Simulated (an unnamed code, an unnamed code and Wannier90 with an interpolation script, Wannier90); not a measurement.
# G0W0 band structure of TiO2 (Anatase)

G0W0 gives levels on a mesh alone; what do the bands of TiO2 (Anatase) look like between the points?

Calculated with the unnamed code; LDA, Wannier functions and G0W0, plane waves, PAW.

**What was measured.**

- Gap 3.15 eV: indirect optical gap from Tauc plot; UV-Vis absorption, Tauc plot; 300 K; film (hydrothermal mesoporous TiO2 film, mainly anatase) (“Preparation of Carbon Nanotube/TiO2 Mesoporous Hybrid Photoanode with Iron Pyrite (FeS2) Thin Films Counter Electrodes for Dye-Sensitized Solar Cell”, 2016, pmc:4886676).

- Gap 3.3 eV: indirect optical gap from Tauc plot; spectroscopic ellipsometry, Tauc plot; film (electron-beam evaporated polycrystalline film on Si, about 100 nm, slightly oxygen deficient (about 2 at%)) (“Defective TiO2 with high photoconductive gain for efficient and stable planar heterojunction perovskite solar cells”, 2016, pmc:4992141).

- Gap 3.98 eV: direct quasiparticle gap around Gamma; experiment quoted from earlier work; bulk crystal (anatase, value from earlier experiment) (quoted in “Giant exciton Mott density in anatase TiO2”, 2020, arxiv:2007.10051).

- Gap 3.87 eV: direct optical gap from Tauc plot; UV-vis absorption, Tauc plot; film (thin TiO2 layer grown by atomic layer deposition) (“Development of 2-in-1 Sensors for the Safety Assessment of Lithium-Ion Batteries via Early Detection of Vapors Produced by Electrolyte Solvents”, 2023, pmc:10251352).

- Gap 3.17 eV: gap from valence band edge and flat band potential; valence-band XPS and Mott-Schottky plots; film (“Enhancement of Titania Photoanode Performance by Sandwiching Copper between Two Titania Layers”, 2020, pmc:7579609).

This is a selection; 13 further reports are not listed.

## (1) Set-up

It takes space group I4_1/amd (No. 141, tetragonal). The conventional cell has a = 3.784 Å, b = 3.784 Å, c = 9.515 Å, α = 90.00°, β = 90.00°, γ = 90.00°. Ti has 6 O at 1.93 to 1.98 Å nearest. O has 3 Ti at 1.93 to 1.98 Å nearest. Farther neighbours and most contacts between anions are not listed.

The cell and positions come from the Crystallography Open Database and are kept as given unless a step says otherwise. The default PAW set here is soft_2. Its files were made with PBE.

## (2) LDA bands

Levels along a band path, at the cheap level, show where the edges lie and whether the meshes to come will hold them.

This step: DFT, LDA, plane waves, PAW.

The input, input.yaml:

```yaml
crystal:
  lattice:
    - [-1.8921, 1.8921, 4.7573]
    - [1.8921, -1.8921, 4.7573]
    - [1.8921, 1.8921, -4.7573]
  atoms:
    - { symbol: Ti, position: [0.0, 0.0, 0.0] }
    - { symbol: Ti, position: [0.75, 0.25, 0.5] }
    - { symbol: O, position: [0.2081, 0.2081, 0.0] }
    - { symbol: O, position: [0.9581, 0.4581, 0.5] }
    - { symbol: O, position: [0.5419, 0.0419, 0.5] }
    - { symbol: O, position: [0.7919, 0.7919, 0.0] }
kpoints:
  mp_grid: { grid: [6, 6, 6] }
  band_path:
    path:
      - [[0.0, 0.0, 0.0], [0.0, 0.0, 0.5], [0.25, 0.25, 0.25], [0.0, 0.5, 0.0], [0.0, 0.0, 0.0], [0.5, 0.5, -0.5], [0.28954641, 0.71045359, -0.28954641]]
      - [[-0.28954641, 0.28954641, 0.28954641], [0.0, 0.0, 0.0]]
      - [[0.0, 0.0, 0.5], [-0.07909283, 0.07909283, 0.5]]
      - [[0.5, 0.5, -0.07909283], [0.5, 0.5, -0.5]]
    npoints: 10
hamiltonian:
  xc: lda
scf:
  occupations: { method: fermi_dirac, width: 0.02 }
  n_extra_bands: 36
output:
  eigenvalues: true
  fatbands: true
  write_density: true
  write_potential: true
  elf: true
  volumetric_format: npy
```

Started as:

```sh
$ dft run input.yaml --threads 4 --pin off --max-ram 18432MiB --backend cpu --events-out ev --progress --plain --runs-dir out
```

Numbers of over 12 decimals in the logs are rounded to 6 here.

The log of the run:

```text
scf.n_extra_bands = 36 over 24 filled bands (N_el = 48.0): the run solves 60 bands
Engine: dft, aarch64-unknown-linux-gnu
Pseudopotentials: kind: paw
Pseudopotential: Ti, paw, valence charge 12, recommended cutoff 420 eV (normal), Ti.paw
Pseudopotential: O, paw, valence charge 6, recommended cutoff 420 eV (normal), O.paw
Functional definition: SPW92
  exchange = slater_x
  correlation = pw_c
Crystal: 6 atoms, lattice volume = 68.125 Å³
Basis set: ecut = 420 eV, 1315 PW (Γ)
Bands: 60, of which v1, the nominal top of the filled ones, is band 24 counted from 1 (23 counted from 0)
Symmetry: 16 space group operations
Space group: I41/amd (ITA 141), of the structure as read, at distance tolerance 4.1e-5 Å
k-points: 30 of 216
Non-local potential: Ti, projectors of the file, l = 0: 3, l = 1: 2, l = 2: 3, l = 3: 1
Non-local potential: O, projectors of the file, l = 0: 2, l = 1: 2, l = 2: 1
PAW form: soft (Blöchl's): semilocal exchange-correlation on the pseudo side does not see the compensation charge
PAW frozen core: Ti, regenerated for the run's functional, and the local potential with it (the file was generated under x = pbe(κ = 0.804, μ = 0.219515), c = pbe(β = 0.066725))
PAW frozen core: O, regenerated for the run's functional, and the local potential with it (the file was generated under x = pbe(κ = 0.804, μ = 0.219515), c = pbe(β = 0.066725))
PAW one-centre angular grid: Ti, 590 points (default); XC on 64 Gauss nodes
PAW one-centre angular grid: O, 110 points (default); XC on 64 Gauss nodes
Initial density: superposition of atomic densities (neutral atoms: chi_scale 0, normalization atom), corrected by the library's trained network
Initial wavefunctions: pseudopotential atomic-orbital guess
Functional: x = slater, c = lda
SCF iter   1: F=—  HF=-7130.473375 eV  |F-HF|=—  |Δ(HF+E_count)|=         —  Δρ=1.96e-2  dr2=2.35e-1  ethr=1.77e-3  ⟨swp⟩=5.6  Hψ=8071  notcnv=0  defer=347
preconditioner: auto → none  [insulator: Δε(μ)=1.847 eV  Ē_g=22.874 eV  σ=0.020 eV  W_gap=1.00  n_scr=14 (ndim 8)  ℏωp=25.4 eV  f_vac=0.102  D(μ)=0.00/eV (n_scr^D=0)  ε∞_Penn≈2.2]
SCF iter   2: F=—  HF=-7130.494435 eV  |F-HF|=—  |Δ(HF+E_count)|=   2.11e-2  Δρ=2.41e-2  dr2=3.71e-1  ethr=4.90e-4  ⟨swp⟩=2.7  Hψ=2641  notcnv=0  defer=900
SCF iter   3: F=—  HF=-7130.422496 eV  |F-HF|=—  |Δ(HF+E_count)|=   7.19e-2  Δρ=4.00e-3  dr2=6.09e-3  ethr=4.90e-4  ⟨swp⟩=2.0  Hψ=1434  notcnv=0  defer=900
SCF iter   4: F=—  HF=-7130.421534 eV  |F-HF|=—  |Δ(HF+E_count)|=   9.62e-4  Δρ=9.12e-4  dr2=3.40e-4  ethr=1.27e-5  ⟨swp⟩=2.0  Hψ=1768  notcnv=0  defer=900
SCF iter   5: F=—  HF=-7130.421497 eV  |F-HF|=—  |Δ(HF+E_count)|=   3.69e-5  Δρ=4.74e-4  dr2=1.45e-4  ethr=7.08e-7  ⟨swp⟩=2.9  Hψ=1779  notcnv=0  defer=900
SCF iter   6: F=—  HF=-7130.421471 eV  |F-HF|=—  |Δ(HF+E_count)|=   2.61e-5  Δρ=1.29e-4  dr2=1.01e-5  ethr=3.02e-7  ⟨swp⟩=2.0  Hψ=1086  notcnv=0  defer=900
SCF iter   7: F=—  HF=-7130.421459 eV  |F-HF|=—  |Δ(HF+E_count)|=   1.23e-5  Δρ=2.18e-5  dr2=2.77e-7  ethr=2.10e-8  ⟨swp⟩=2.2  Hψ=1361  notcnv=0  defer=900
SCF iter   8: F=-7130.421459 eV  HF=-7130.421459 eV  |F-HF|=4.63e-9  |Δ(HF+E_count)|=   3.71e-8  Δρ=2.77e-6  dr2=4.98e-9  ethr=2.08e-10  ⟨swp⟩=10.5  Hψ=9358  notcnv=0
SCF 1 converged in 8 iterations: F = -7130.421459 eV  dr2 = 4.98e-9
[...]
NSCF: frozen V_eff on 94 k-points
SCF converged after 8 iterations
Free energy (F): -7130.421459 eV
Harris-Foulkes:  -7130.421459 eV  (|F-HF|=4.63e-9)
Internal energy: -7130.421459 eV  (E = F + TS)
E sigma→0 (E₀):  -7130.421459 eV
Fermi energy:    7.954815 eV
--- Per-component energies (eV) ---
  E_band       = -465.887788
  E_kinetic    = 1241.101577
  E_local      = -3573.962839  (includes V_loc(G=0)·N_el)
  E_nonlocal   = 211.801933
  E_hartree    = 1377.452136
  E_xc         = -484.836260
  E_vxc        = -618.186622  (∫ρ·V_xc dr)
  E_paw        = -2580.832212  (= ΣΔE_a)
  E_vpaw       = -481.558127  (= ΣTr[D̂ρ^β])
  E_aug_tail   = 0.010171  (compensation charges beyond the density's cutoff)
  E_ewald      = -3322.195552
  E_core_change = 1.039587  (= ΣΔE_core)
  E_smearing   = -0.000000  (= −TS)
  E_closure    = 0.000000  (closes the sum)
  Σ components = -7130.421459   (vs F -7130.421459, Δ=0.00e0)
--- Band table (eV; the first three rows and the last of 30) ---
  k-point 0: bands = [... 20 lower, 6.1830, 6.1856, 6.4731, 6.4731, 8.9714, 9.7405, 10.8877, 10.8877, ... 32 higher]
  k-point 1: bands = [... 20 lower, 5.6022, 5.7735, 6.2956, 6.6883, 9.8376, 9.9495, 10.1572, 10.5848, ... 32 higher]
  k-point 2: bands = [... 20 lower, 4.8735, 5.9804, 6.3542, 6.8424, 9.9549, 10.2383, 10.3832, 10.7350, ... 32 higher]
  k-point 29: bands = [... 20 lower, 5.6772, 5.6772, 6.8278, 6.8278, 9.3418, 9.3418, 10.6718, 10.6718, ... 32 higher]
```

Elapsed: 6 s, on 4 threads of Arm Neoverse V1, shared host; peak memory 0.49 GiB.

Numbers from this step:

- filled bands: 24
- gap: 2.014 eV
- valence top at: k = (0.000, 0.000, 0.450)
- conduction bottom at: Γ
- least direct gap: 2.364 eV

The gap is indirect, with the least direct gap 0.35 eV higher.

Electrostatic potential energy in the ac plane of the conventional cell at fractional y = 0.000, with atoms of Ti and O within 0.2 Å of it. With pseudopotentials it is smooth inside the atoms' cores, unlike the true potential.

Ten even steps from '_' (-37 eV) to '@' (15 eV), each cell a mean:
```
__..::++**::______==##==::..
----++####--____..++%%**==--
####%%%%%%##**++**%%%%%%%%##
::==##%%%%**++++**##%%%%**--
____==##++--::..::==**##::__
__..++##--..____..::++##--__
**##%%##==::..__..::++%%%%##
@@@@@@%%**==------++##%%@@@@
@@@@@@@@%%%%######%%%%@@@@@@
@@@@@@@@@@**--::==##@@@@@@@@
@@@@@@@@%%::______==@@@@@@@@
@@@@@@@@%%==..__..**@@@@@@@@
@@@@@@@@@@%%##**##@@@@@@@@@@
@@@@@@@@@@@@@@@@@@@@@@@@@@@@
@@@@@@@@@@@@@@@@@@@@@@@@@@@@
@@@@@@@@@@@@@@@@@@@@@@@@@@@@
@@@@@@@@@@@@@@@@@@@@@@@@@@@@
--++%%@@@@@@@@@@@@@@@@@@##==
____==@@@@@@@@@@@@@@@@%%::__
__..++@@@@@@@@@@@@@@@@%%==__
++**%%@@@@@@@@@@@@@@@@@@##**
++**##%%@@@@@@@@@@@@%%%%**++
..::==**%%@@@@@@@@@@%%++--::
__..::++##**==--++####--..__
```
Columns run along a (3.8 Å; values clipped at the 3rd and 97th percentile), rows up along c (9.5 Å), edges of the conventional cell, whose origin can differ from the input's. Atoms in or near the plane, at fractional coordinates: Ti at (0.00, 0.00), Ti at (0.50, 0.75), O at (0.00, 0.21), O at (0.50, 0.96), O at (0.50, 0.54), O at (0.00, 0.79).

ELF in the ac plane of the conventional cell at fractional y = 0.000, with atoms of Ti and O within 0.2 Å of it. It is the smooth field of the valence electrons, not physical close to the nuclei.

Ten even steps from '0' (0.01) to '9' (0.80), each cell a mean:
```
46537975895365
64227987895135
54214788762234
99831234311589
58952466632797
79944631563698
99624754662389
65201456530135
10013455442101
00158999997300
00269975898510
00169987998400
00036899985100
00002456531000
00000011100000
32100000000022
87630000001468
99962000014899
58984100026997
79984100026998
88752000013688
43210122210134
66412578741256
15725999983473
```
Columns run along a (3.8 Å), rows up along c (9.5 Å), edges of the conventional cell, whose origin can differ from the input's. Atoms in or near the plane, at fractional coordinates: Ti at (0.00, 0.00), Ti at (0.50, 0.75), O at (0.00, 0.21), O at (0.50, 0.96), O at (0.50, 0.54), O at (0.00, 0.79).

## (3) Overlaps and projections on 12×12×12

This step: overlaps and projections of LDA states for Wannier90, plane waves, PAW.

input.yaml, the sections that differ from step 2:

```yaml
kpoints:
  mp_grid: { grid: [6, 6, 6] }
scf:
  occupations: { method: fixed }
  n_extra_bands: 36
output:
  wannier:
    kmesh: [12, 12, 12]
    projections: [{ species: O, l: p, shell: 2 }, { species: Ti, l: d, shell: 3 }]
    minimise: false
    seedname: w
    disentanglement: { window: [2.01, 15.49], frozen_window: [2.01, 11.97] }
# crystal, hamiltonian: as in step 2
```

The log of the run:

```text
basis.fft_grid_basis auto: the FFT boxes are laid along the combinations [[1, 0, 1], [0, 1, 1], [0, 0, 1]] of the cell's own vectors, 3.784, 3.784 and 5.458 Å long. The dense box has 27×27×40 points. Along the cell's own vectors, as sized, it would have 40×40×40, 2.19 times as many. Of the 16 symmetry operations that the crystal satisfies within crystal.symmetry.tolerance (time reversal apart; of a slab, those that k [...]
[...]
--- Band table (eV; the first three rows and the last of 30) ---
  k-point 0: bands = [... 20 lower, 6.1830, 6.1856, 6.4731, 6.4731, 8.9714, 9.7405, 10.8877, 10.8877, ... 32 higher]
  k-point 1: bands = [... 20 lower, 5.6022, 5.7735, 6.2956, 6.6883, 9.8376, 9.9495, 10.1572, 10.5848, ... 32 higher]
  k-point 2: bands = [... 20 lower, 4.8735, 5.9804, 6.3542, 6.8424, 9.9549, 10.2383, 10.3832, 10.7350, ... 32 higher]
  k-point 29: bands = [... 20 lower, 5.6772, 5.6772, 6.8278, 6.8278, 9.3418, 9.3418, 10.6718, 10.6718, ... 32 higher]
[key lines of the parts left out:]
SCF converged after 8 iterations
Free energy (F): -7130.421458 eV
Fermi energy:    6.910585 eV
```

Run time: 38 s. Hardware: 4 threads; peak memory 3.2 GiB.

[end of part 1 of 3]

[Paths, hosts, dates, memory and timing lines, banners, echoed tables and standing remarks are left out of the program output.]

[Logs are printed without paths, hosts, clocks, repeated set-up lines and the standing remarks that a program may print on its own settings, such as how far it seeks lower states.]

[Runs of the session that timed out or met a known fault of the program may be left out.]

[Hosts, paths, dates, database ids (printed as entryN), source tags and the programs' standing remarks are cut or masked in the printed files.]
